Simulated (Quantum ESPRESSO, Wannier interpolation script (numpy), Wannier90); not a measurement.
# Berry curvature and Hall response of MnPd, part 3 of 3

How large a transverse current does the Berry curvature of MnPd drive, and how does it follow the filling?

Quantum ESPRESSO and Wannier90; PBE, plane waves, spinors with spin–orbit coupling; Wannier interpolation.

So far. Step 2 (The state with spin–orbit coupling): The run ends ferromagnetic, in the typed pattern.

In doubt: a PseudoDojo file used here is known to give poor structures and forces, which bears on pressures, cells, forces and phonons.

## Step 9: Berry-phase sums

Level of this step: Wannier interpolation of PBE plane-wave DFT on spinors with spin-orbit coupling, PseudoDojo norm-conserving fully relativistic potentials; rigid bands, intrinsic parts; majority spin along the axis (Wannier interpolation script (numpy)).

The Berry curvature peaks sharply where spin–orbit coupling splits states near the Fermi energy, so the sum is repeated on finer meshes, and a temperature smooths the occupation step.

A script takes Wannier90's subspace and gauge as they are, with no iterations of its own, and reads the exact spin matrices. Pairs of states closer than 0.02 eV are damped in the spin and orbital sums (the key broadening serves the optics alone). Meshes are rounded to multiples of the Wannier mesh, and the results are averaged over the point group, which imposes its zeros and equalities. Vectors are given as (σ_yz, σ_zx, σ_xy). The axis is that of the majority spin, which the programs print as a positive magnetization (up less down electrons); the magnetic moment of electrons points against their spin, so papers that count along it give the other sign.

Contents of berry.in:

```
seed = w
model = wannier90
reduce_mesh = true
fermi_energy = 17.50564
temperature = 300
threads = 4
electrons = 17
moments = 3.942 0.000 0.000  0.348 -0.000 0.000
meshes = 25 25 20  60 60 48  85 85 68
outer_window = 9.31 61.83
frozen_window = 9.31 20.51
broadening = 0.05
plane = -0.5 -0.0 -0.5  1 0 0  0 0 1
plane_points = 61
node_window = 0.2
node_mesh = 14
```

Launch:

```bash
python berry.py berry.in
```

Output:

```text
Wannier interpolation of Berry-phase quantities

 bands 74, functions 36, k-points 100 (5 5 4), neighbours 6
 states in the outer window: 69 to 73; frozen: 20 to 24
 subspace: Omega_I = 23.9156 A^2 [...]; least singular value of the projections 2.02e-01; [...]; share on the trial orbitals 0.9923
 total spread 42.1225 A^2
   n      centre (A)                     spread (A^2)
   1    0.0000    0.0000    0.0000     1.7029
   2    0.0000    0.0000    0.0000     1.7029
   3    0.0000    0.0000    0.0000     1.7590
   4    0.0000    0.0000    0.0000     1.7590
   5    0.0000    0.0000    0.0000     1.6818
   6    0.0000    0.0000    0.0000     1.6818
[...]
sums are averaged over 8 operations of the point group (4 with time reversal)
 Fermi level of the model for 17 electrons at 300 K: 17.5023 eV (-3 meV from the typed one)
 model ready after 18 s

 anomalous Hall conductivity at the Fermi level (S/cm)
   mesh            T = 0: yz          zx          xy    |  T: yz          zx          xy       seconds   points summed
   25   25   20       -180.3         0.0         0.0  |      -182.8         0.0         0.0       9.5     12500
   60   60   48       -178.0         0.0         0.0  |      -190.8         0.0         0.0      31.4     34300
   85   85   68       -197.2         0.0         0.0  |      -210.7         0.0         0.0      61.4     72900
 mesh 25 25 20: spin Hall z:xy x:yz y:zx      22.3      14.0      29.8; orbital     521.1     282.0    1419.1; Nernst  -0.490   0.000   0.000
 mesh 60 60 48: spin Hall z:xy x:yz y:zx      31.7     -10.2       8.5; orbital     470.5     370.8    1212.3; Nernst  -1.155   0.000   0.000
 mesh 85 85 68: spin Hall z:xy x:yz y:zx      41.4      -2.4     -37.4; orbital     475.5     354.4    1195.2; Nernst  -0.935   0.000   0.000
 largest part removed by the averaging on the shifted mesh 25 25 20 (noise of model and mesh): ahc 2, shc 64, ohc 10

 at the Fermi level, T = 300 K: states below 17.000, density of states 0.837 /eV a cell
 anomalous Nernst conductivity yz zx xy (A/(m K)):    -0.935     0.000     0.000
 plasma energies xx yy zz (eV):    5.687    5.710    7.128
 spin moment of the model (muB):    4.384    0.000    0.000
 orbital moment about the atoms (muB):   0.0470   0.0000   0.0000
 spin Hall conductivity ((hbar/e) S/cm); rows current, columns field
   x         0.0        0.0        0.0
             0.0        0.0       -2.4
             0.0       -7.5        0.0
   y         0.0        0.0     -367.6
             0.0        0.0        0.0
           -37.4        0.0        0.0
   z         0.0       41.4        0.0
          -157.7        0.0        0.0
             0.0        0.0        0.0
 orbital (atom-centred) Hall conductivity ((hbar/e) S/cm); rows current, columns field
   x         0.0        0.0        0.0
             0.0        0.0      354.4
             0.0    -1185.1        0.0
   y         0.0        0.0     -182.6
             0.0        0.0        0.0
          1195.2        0.0        0.0
   z         0.0      475.5        0.0
          -493.3        0.0        0.0
             0.0        0.0        0.0
[...]
curvature map on 61 x 61 points: largest |Omega| x y z (A^2)       86.1        0.0      109.9

 touching points of neighbouring bands within 0.2 eV: 10 found (6 s; the search isn't exhaustive)
    k (fractional)              lower band  E-EF (eV)  Chern number
   0.0000  -0.4941   0.4106       18       0.113 line or unresolved
   0.4423  -0.3536   0.0000       16      -0.035       +1
  -0.5000   0.1074  -0.4116       16      -0.067 line or unresolved
   0.4423   0.3536   0.0000       16      -0.035       +1
   0.5000  -0.0462  -0.4289       16       0.004 line or unresolved
  -0.5000  -0.0416   0.4379       16      -0.010 line or unresolved
   0.5000   0.0199   0.4220       17       0.017 line or unresolved
  -0.5000   0.0239  -0.4221       17       0.021 line or unresolved
  -0.5000   0.0457   0.4293       16       0.004 line or unresolved
  -0.4554  -0.0307  -0.5000       17      -0.167       -1

 done after 132 s
```

Run time: 2.2 min. Hardware: 4 threads of Intel Xeon Platinum 8375C at 2.90GHz (Ice Lake), shared host; peak memory 0.46 GiB; 7.5 min of CPU time.

The model follows the run's bands within 1.5 eV of the Fermi energy to 18 meV r.m.s. and 104 meV at worst, inside the 50 and 400 meV that were set as limits.

On the meshes from coarse to fine the Hall conductivity along the spin axis at 300 K reads -183, -191 and -211 S/cm. The last step changes it by about 9 %.

On the meshes from coarse to fine the spin Hall component x:yz at 300 K reads 14, -10 and -2 (hbar/e) S/cm. The value is small, and the last step changes it by about 8.

T = 300 K, mesh [85, 85, 68]. Anomalous Hall conductivity, yz against shift of the Fermi energy, zero at the neutral filling:

shift of the Fermi energy (eV), anomalous Hall conductivity, yz (S/cm) and a bar from the least value:
```
    -1.50       -828 #################
    -1.35      -1924 
    -1.20      -1199 ###########
    -1.05       -815 ##################
    -0.95       -671 ####################
    -0.80       -442 #######################
    -0.65       -290 ##########################
    -0.50       -129 ############################
    -0.35       -216 ###########################
    -0.20       -395 ########################
    -0.05       -268 ##########################
     0.00       -211 ###########################
     0.05       -144 ############################
     0.20        -32 ##############################
     0.35        -66 #############################
     0.50       -114 #############################
     0.65       -201 ###########################
     0.80       -186 ############################
     0.95       -256 ##########################
     1.05       -366 #########################
     1.20       -396 ########################
     1.35       -323 #########################
     1.50       -245 ###########################
```

T = 300 K, mesh [85, 85, 68]. The spin Hall conductivity, x:yz by shift of the Fermi energy, zero at the neutral filling:

```csv
shift of the Fermi energy (eV),"spin Hall conductivity, x:yz ((hbar/e) S/cm)"
-1.50,485
-1.40,800
-1.35,908
-1.25,814
-1.20,726
-1.10,664
-1.00,670
-0.95,630
-0.85,466
-0.75,301
-0.70,268
-0.60,200
-0.55,166
-0.45,118
-0.35,43.1
-0.30,-10.9
-0.20,-59.5
-0.10,-24.2
-0.05,-10.4
0.00,-2.4
0.05,5
0.10,9.1
0.20,8.6
0.30,4.1
0.35,1.5
0.45,-9.2
0.55,-6.1
0.60,4.3
0.70,41
0.75,39.5
0.85,-21.6
0.95,24.6
1.00,50.5
1.10,38.9
1.20,-9.3
1.25,-35.9
1.35,7.4
1.40,15
1.50,-23.8
```

Sign(Ω) log10(1 + |Ω|/Å²), Ω along x of the filled states over k along [1.0, 0.0, 0.0] and k along [0.0, 0.0, 1.0].

Ten even steps from '_' (-0.51) to '@' (0.79), each cell a mean:
```
++@@**++==----------------------------------------==++**@@++
__++**######**++==------------------------==++**######**++__
--==++++******####++--------------------++####******++++==--
========++++++++******++==--------==++******++++++++========
==============++++++++****++++++++****++++++++==============
------------------======++++++++++++======------------------
--------------------====================--------------------
----------------------================----------------------
::::::::--------------================--------------::::::::
::::::::::------------================------------::::::::::
::::::::::------------================------------::::::::::
::::::::::------------================------------::::::::::
::::::::::------------================------------::::::::::
::::::::--------------================--------------::::::::
----------------------================----------------------
--------------------====================--------------------
------------------======++++++++++++======------------------
==============++++++++****++++++++****++++++++==============
========++++++++******++==--------==++******++++++++========
--==++++******####++--------------------++####******++++==--
__++**######**++==------------------------==++**######**++__
++@@**++==----------------------------------------==++**@@++
```
Columns: k along [1.0, 0.0, 0.0] from -0.5 to 0.5; rows upwards: k along [0.0, 0.0, 1.0] from -0.5 to 0.5.

Touching points found near the Fermi energy:

```csv
k1,k2,k3,lower band of the model,E - EF (eV),Chern number (0: line or unresolved)
0,-0.4941,0.4106,18,0.113,0
0.4423,-0.3536,0,16,-0.035,1
-0.5,0.1074,-0.4116,16,-0.067,0
0.4423,0.3536,0,16,-0.035,1
0.5,-0.0462,-0.4289,16,0.004,0
-0.5,-0.0416,0.4379,16,-0.01,0
0.5,0.0199,0.422,17,0.017,0
-0.5,0.0239,-0.4221,17,0.021,0
-0.5,0.0457,0.4293,16,0.004,0
-0.4554,-0.0307,-0.5,17,-0.167,-1
```

Lorentzian half width 0.05 eV; sound only where both levels lie in the frozen window. Interband conductivity against photon energy:

```csv
photon energy (eV),Re xx (S/cm),Re yy (S/cm),Re zz (S/cm),Re yz (S/cm),Im yz (S/cm)
0.0000,1045,880,2016,-176,0
0.2500,1039,1153,1056,-116,-32
0.5000,2438,2378,755,-144,-24
0.7500,3245,3085,638,-130,-65
1.0000,3134,3128,1144,-119,-99
1.2500,3370,3366,1955,-83,-132
1.5000,3518,3508,2646,-45,-142
1.7500,3510,3515,2780,-10,-134
2.0000,3690,3680,2640,41,-167
2.2500,4337,4281,2935,103,-103
2.5000,5024,5066,3163,133,-52
2.7500,5252,5316,3810,141,61
3.0000,5315,5352,4512,57,109
3.2500,5472,5464,4841,-49,79
3.5000,5790,5810,5318,-42,35
3.7500,5613,5635,6308,14,98
4.0000,5386,5402,7246,-133,161
4.2500,5084,5052,8569,-209,59
4.5000,4643,4659,8235,-207,-110
4.7500,4650,4564,5620,-154,-132
5.0000,4104,4195,4606,-108,-190
5.2500,4224,4184,4082,11,-210
5.5000,3678,3736,3519,52,-147
5.7500,3442,3412,3144,61,-121
6.0000,2907,2899,2745,83,-93
```

## Step 10: Spin Hall conductivity by postw90

postw90 gives one component by its own formula, as a check of size and sign.

Contents of w.win:

```
(the same file with)
berry = true
berry_task = shc
shc_method = qiao
berry_kmesh = 20 20 16
shc_alpha = 2
shc_beta = 3
shc_gamma = 1
kubo_adpt_smr = false
kubo_smr_fixed_en_width = 0.1
fermi_energy_min = 16.5056
fermi_energy_max = 18.5056
fermi_energy_step = 0.1
```

Launch:

```bash
OMP_NUM_THREADS=1 mpirun -n 4 postw90.x w > shc.out
```

Output:

```text
[excerpt: banners, tables of k-points and intermediate centres left out]
                                    SYSTEM
                                    ------
                              Lattice Vectors (Ang)
                    a_1     2.877000   0.000000   0.000000
                    a_2     0.000000   2.877000   0.000000
                    a_3     0.000000   0.000000   3.585000
                   Unit Cell Volume:      29.67351  (Ang^3)
                        Reciprocal-Space Vectors (Ang^-1)
                    b_1     2.183936   0.000000   0.000000
                    b_2     0.000000   2.183936   0.000000
                    b_3     0.000000   0.000000   1.752632
 *----------------------------------------------------------------------------*
 |   Site       Fractional Coordinate          Cartesian Coordinate (Ang)     |
 +----------------------------------------------------------------------------+
 | mn   1   0.00000   0.00000   0.00000   |    0.00000   0.00000   0.00000    |
 | pd   1   0.50000   0.50000   0.50000   |    1.43850   1.43850   1.79250    |
 *----------------------------------------------------------------------------*
 *-------------------------------- POSTW90 -----------------------------------*
 |  Number of Wannier Functions               :                36             |
 |  Number of electrons per state             :                 1             |
 |  Scissor shift applied to conduction bands :             0.000             |
 |  Number of valence bands                   :       not defined             |
 |  Fermi energy     :      21 steps from   16.506 to   18.506 eV             |
 |  Output verbosity (1=low, 5=high)          :                 1             |
 |  Timing Level (1=low, 5=high)              :                 1             |
[... cut ...]
 +----------------------------------------------------------------------------+
 | Completeness relation is fully satisfied [Eq. (B1), PRB 56, 12847 (1997)]  |
 +----------------------------------------------------------------------------+
 |                  b_k Vectors (Ang^-1) and Weights (Ang^2)                  |
 |                  ----------------------------------------                  |
 |            No.         b_k(x)      b_k(y)      b_k(z)        w_b           |
 |            ---        --------------------------------     --------        |
 +----------------------------------------------------------------------------+
 |                           b_k Directions (Ang^-1)                          |
 |                           -----------------------                          |
 |            No.           x           y           z                         |
 |            ---        --------------------------------                     |
 +----------------------------------------------------------------------------+
 Reading restart information from file w.chk :
 written on   at 22:09:18 ... done
 Reading overlaps from w.mmn in get_AA_R
 Reading spin matrices from w.spn in get_SS_R : Created
 Reading spin matrices from w.spn in get_SHC_R : Created
 Reading overlaps from w.mmn in get_SHC_R
 Properties calculated in module  b e r r y
   * Spin Hall Conductivity
     Qiao's SHC (Phys.Rev.B 98.214402)
     Fermi energy scan
 Calculation started
   k-points       wall      diff
 Interpolation grid: 20 20 16
 Using fixed smearing
       fixed smearing width    0.100 eV
 Output data files related to Spin Hall conductivity:
   * w-shc-fermiscan.dat
 All done: postw90 exiting
```

T = 0 K, mesh [20, 20, 16]. The spin Hall conductivity, x:yz by shift of the Fermi energy, zero at the Fermi energy typed for the model:

```csv
shift of the Fermi energy (eV),"spin Hall conductivity, x:yz ((hbar/e) S/cm)"
-1.000,703
-0.900,598
-0.800,327
-0.700,178
-0.600,127
-0.500,123
-0.400,143
-0.300,6.7
-0.200,-59.6
-0.100,-40.7
0.000,-27.6
0.100,-165
0.200,31.3
0.300,-135
0.400,-51
0.500,39.6
0.600,66.9
0.700,-10.1
0.800,60
0.900,22.2
1.000,21.1
```

The scan is centred on the Fermi energy typed for the model. At zero temperature and on this coarse mesh it is a rough check: at zero shift it gives -27.6, and the dense sum at 300 K gave -2.4 for this component. The two also damp close pairs of states differently (0.1 and 0.02 eV), which matters where spin–orbit splittings are that small.

## Step 11: By hand

The volume an atom is 14.84 Å³, and its cube root, d = 2.46 Å, serves as a length scale. One conductance quantum over that length gives (e²/h)/d = 3.874×10⁻⁵ S / 2.46×10⁻⁸ cm = 1575 S/cm. The computed -211 S/cm is -0.13 of that. For a sample with a resistivity of 50 μΩ cm (σ = 2×10⁴ S/cm, a value assumed for the example) the Hall angle would be -211/20000 = -1.1 %.

## Step 12: What came out

```
state                                                     : ferromagnetic
anomalous Hall conductivity at 300 K (yz, zx, xy)         : -211, 0, 0 S/cm
anomalous Nernst conductivity at 300 K                    : -0.94, 0, 0 A/(m K), in doubt
spin Hall conductivity x:yz (spin:current,field) at 300 K : -2 (hbar/e) S/cm
Wannier functions                                         : 36, miss along the path 18 meV r.m.s. near the Fermi energy
```

In words: At 300 K the intrinsic Hall conductivity along the spin axis is -211 S/cm. The spin Hall conductivity x:yz is -2 (hbar/e) S/cm (in doubt, see below). In doubt: the Nernst value (not converged in the mesh; not checked against a second model) and the spin Hall value (its sign changes between the meshes; on the coarsest mesh the averaging over the point group removed a part that isn't small against it). A shift of the Fermi energy by ±0.1 eV moves the largest component between -310 and -89.3 S/cm, so doping, disorder or another functional can change it much. The curvature on the map reaches about 86 Å². The search found 3 touching points with a Chern number within 0.2 eV of the Fermi energy; their charges sum to +1, so the list is not whole. In the results only the spin Hall component with the spin along the moments is given; where spin–orbit splittings are small, it also hangs on the damping of close pairs (0.02 eV here). Only the intrinsic part is computed; wherever there are carriers, scattering adds side-jump and skew parts of either sign. The typed magnetic state was kept; it was not shown to be the lowest, and a real sample may order otherwise.

[Logs and program files are shortened in this print: banners, set-up blocks, solver, clock and traceback lines can be left out without a mark of their own.]

[Logs are printed without paths, hosts, clocks, repeated set-up lines and the standing remarks that a program may print on its own settings, such as how far it seeks lower states.]

[Hosts, paths, dates, database ids (printed as entryN), source tags and the programs' standing remarks are cut or masked in the printed files.]

[Where a cell is said to come from a database of computed structures, the database is the Materials Project.]

[Lattice constants of own cells that a recipe calls measured were typed without a cited source.]

[This study's Quantum ESPRESSO runs used version 7.5.]
